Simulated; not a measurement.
# Collinear magnetic orders of Fe2Si, part 2 of 2

A self-consistent run ends on one state, which hangs on the start. Several orders of Fe2Si are therefore started and their energies compared.

Plane-wave spin-polarised DFT; first run at PBEsol; each input names its own settings.

So far, largest site moment (μB): step 2 (order 1, typed as ferro ++++) 2.56; step 3 (start 2: antiferro +−+−) 2.56.

**4. Start 3: antiferro q=(0,1/2,0) +−−+−++−**

Level of this step: PBEsol; plane-wave spin-polarised DFT, collinear, default PAW files, self-consistent single point.

Wavevectors q are in fractions of the reciprocal vectors of the first cell as typed.

This order needs a doubled cell of 12 atoms.

Input file input.yaml:

```yaml
crystal:
  lattice:
    - [4.052, 0.0, 0.0]
    - [-4.052, 7.0182698722, 0.0]
    - [0.0, 0.0, 5.085]
  atoms:
    - { symbol: Fe, position: [0.0, 0.0, 0.0], spin: 2.8 }
    - { symbol: Fe, position: [0.0, 0.5, 0.0], spin: -2.8 }
    - { symbol: Fe, position: [0.0, 0.0, 0.5], spin: -2.8 }
    - { symbol: Fe, position: [0.0, 0.5, 0.5], spin: 2.8 }
    - { symbol: Fe, position: [0.3333333333, 0.3333333334, 0.78], spin: -2.8 }
    - { symbol: Fe, position: [0.3333333333, 0.8333333333, 0.78], spin: 2.8 }
    - { symbol: Fe, position: [0.6666666667, 0.1666666666, 0.22], spin: 2.8 }
    - { symbol: Fe, position: [0.6666666667, 0.6666666666, 0.22], spin: -2.8 }
    - { symbol: Si, position: [0.3333333333, 0.3333333334, 0.28] }
    - { symbol: Si, position: [0.3333333333, 0.8333333333, 0.28] }
    - { symbol: Si, position: [0.6666666667, 0.1666666666, 0.72] }
    - { symbol: Si, position: [0.6666666667, 0.6666666666, 0.72] }
magnetization:
  spin_polarized: true
kpoints:
  mp_grid: { grid: [10, 5, 8] }
hamiltonian:
  xc: pbesol
scf:
  occupations: { method: fermi_dirac, width: 0.05 }
  lower_state_search: "off"
checkpoint:
  write: ground.run
  compress: false
  write_wavefunctions: false
  write_every: 100000
```

On the command line:

```console
> dft run input.yaml --threads 4 --pin off --max-ram 8192MiB --backend cpu --events-out ev --progress --plain --runs-dir out
```

Numbers of over 12 decimals in the logs are rounded to 6 here.

What it wrote:

```text
[...]
Crystal: 12 atoms, lattice volume = 144.607 Å³
Basis set: ecut = 420 eV, 2811 PW (Γ)
Bands: 100, of which v1, the nominal top of the filled ones, is band 72 counted from 1 (71 counted from 0)
Symmetry: 4 space group operations
[...]
k-points: 126 of 400
[...]
Starting moments: Σ|m| = 22.4 μB on 8 of 12 sites
[...]
Free energy (F): -38079.527753 eV
[...]
Internal energy: -38079.400243 eV  (E = F + TS)
E sigma→0 (E₀):  -38079.463998 eV
Entropy (-TS):   -0.127510 eV (-10.626 meV/atom)
Fermi energy:    15.845132 eV
[...]
[key lines of the parts left out:]
SCF converged after 52 iterations
Magnetization: -0.0003 μB (71.9998 up, 72.0002 down)
```

It took 1.9 min on 4 threads of Intel Xeon Platinum 8559C (Emerald Rapids), shared host; peak memory 2.4 GiB.

Site moment by atom:

```csv
atom,site moment (μB)
Fe1,2.52
Fe2,-2.52
Fe3,-0.98
Fe4,0.98
Fe5,-1.09
Fe6,1.09
Fe7,1.09
Fe8,-1.09
Si9,0.00
Si10,0.00
Si11,0.00
Si12,0.00
```

The run ends antiferromagnetic, with moments up to 2.52 μB, 59.0 meV an atom above the first run in free energy.

**5. Start 4: antiferro q=(0,0,1/2) +−+−−++−**

A self-consistent run from these starting moments shows which magnetic state they lead to.

This order needs a doubled cell of 12 atoms.

This run holds the same structure in another cell (b 8.104 → 4.052 Å, c 5.085 → 10.170 Å).

input.yaml, the sections that differ from step 4:

```yaml
crystal:
  lattice:
    - [4.052, 0.0, 0.0]
    - [-2.026, 3.5091349361, 0.0]
    - [0.0, 0.0, 10.17]
  atoms:
    - { symbol: Fe, position: [0.0, 0.0, 0.0], spin: 2.8 }
    - { symbol: Fe, position: [0.0, 0.0, 0.5], spin: -2.8 }
    - { symbol: Fe, position: [0.0, 0.0, 0.25], spin: 2.8 }
    - { symbol: Fe, position: [0.0, 0.0, 0.75], spin: -2.8 }
    - { symbol: Fe, position: [0.3333333333, 0.6666666667, 0.39], spin: -2.8 }
    - { symbol: Fe, position: [0.3333333333, 0.6666666667, 0.89], spin: 2.8 }
    - { symbol: Fe, position: [0.6666666667, 0.3333333333, 0.11], spin: 2.8 }
    - { symbol: Fe, position: [0.6666666667, 0.3333333333, 0.61], spin: -2.8 }
    - { symbol: Si, position: [0.3333333333, 0.6666666667, 0.14] }
    - { symbol: Si, position: [0.3333333333, 0.6666666667, 0.64] }
    - { symbol: Si, position: [0.6666666667, 0.3333333333, 0.36] }
    - { symbol: Si, position: [0.6666666667, 0.3333333333, 0.86] }
kpoints:
  mp_grid: { grid: [10, 10, 4] }
# magnetization, hamiltonian, scf, checkpoint: as in step 4
```

What it wrote:

```text
[...]
Crystal: 12 atoms, lattice volume = 144.607 Å³
Basis set: ecut = 420 eV, 2829 PW (Γ)
Bands: 100, of which v1, the nominal top of the filled ones, is band 72 counted from 1 (71 counted from 0)
Symmetry: 6 space group operations
[...]
k-points: 50 of 400 (time reversal used)
[...]
Starting moments: Σ|m| = 22.4 μB on 8 of 12 sites
[...]
Free energy (F): -38079.976284 eV
[...]
Internal energy: -38079.860916 eV  (E = F + TS)
E sigma→0 (E₀):  -38079.918600 eV
Entropy (-TS):   -0.115367 eV (-9.614 meV/atom)
Fermi energy:    15.943120 eV
[...]
[key lines of the parts left out:]
SCF converged after 31 iterations
Magnetization: 0.0000 μB (72.0000 up, 72.0000 down)
```

Wall time 22 s (4 threads); peak memory 1.2 GiB; 85 s of CPU time.

The run ends antiferromagnetic, with moments up to 2.57 μB, 21.6 meV an atom above the first run in free energy.

**6. The states side by side**

Lowest of the starts tried; no proof of the ground state; «order kept» is no where a typed moment turned over or fell under 0.15 μB. Ranking, by row:

```csv
typed order,final state,order kept,energy over the lowest (meV an atom),energy (meV a magnetic atom),largest moment (μB),net moment (μB a cell),atoms
antiferro +-+-,ferromagnetic,no,0,0,2.56,6.926,6
ferro ++++,ferromagnetic,yes,0,0,2.56,6.926,6
"antiferro q=(0,0,1/2) +-+--++-",antiferromagnetic,yes,21.58,32.37,2.569,0,12
"antiferro q=(0,1/2,0) +--+-++-",antiferromagnetic,yes,58.96,88.44,2.52,0,12
```

**7. What came out**

```
lowest state found                : ferromagnetic (typed antiferro +−+−)
largest site moment in that state : 2.56 μB
net moment a cell in that state   : 6.93 μB
next state                        : antiferromagnetic, 32.4 meV a magnetic atom higher
```

What this shows: Of the runs that finished, the ferromagnetic state from the start «antiferro +−+−» lies lowest, with moments up to 2.56 μB, 32 meV a magnetic atom below the next, an antiferromagnetic state. 1 of 4 starts lost or turned typed moments, so their energies belong to the state reached, not the one typed.

Caveats: Only free energies at a smearing of 0.05 eV are compared; with states at the Fermi level the differences shift at zero width. Only 3 distinct collinear end states were compared; further patterns, canted and longer-period orders are not in the ranking. The cell is a database entry; whether it is the phase that this substance takes at low temperature was not checked, so the results belong to this structure alone. The program's own search for lower states was off in the run that this rests on.

[Logs and program files are shortened in this print: banners, set-up blocks, solver, clock and traceback lines can be left out without a mark of their own.]

[Logs are printed without paths, hosts, clocks, repeated set-up lines and the standing remarks that a program may print on its own settings, such as how far it seeks lower states.]

[Hosts, paths, dates, database ids (printed as entryN), source tags and the programs' standing remarks are cut or masked in the printed files.]

[Where a cell is said to come from a database of computed structures, the database is the Materials Project.]
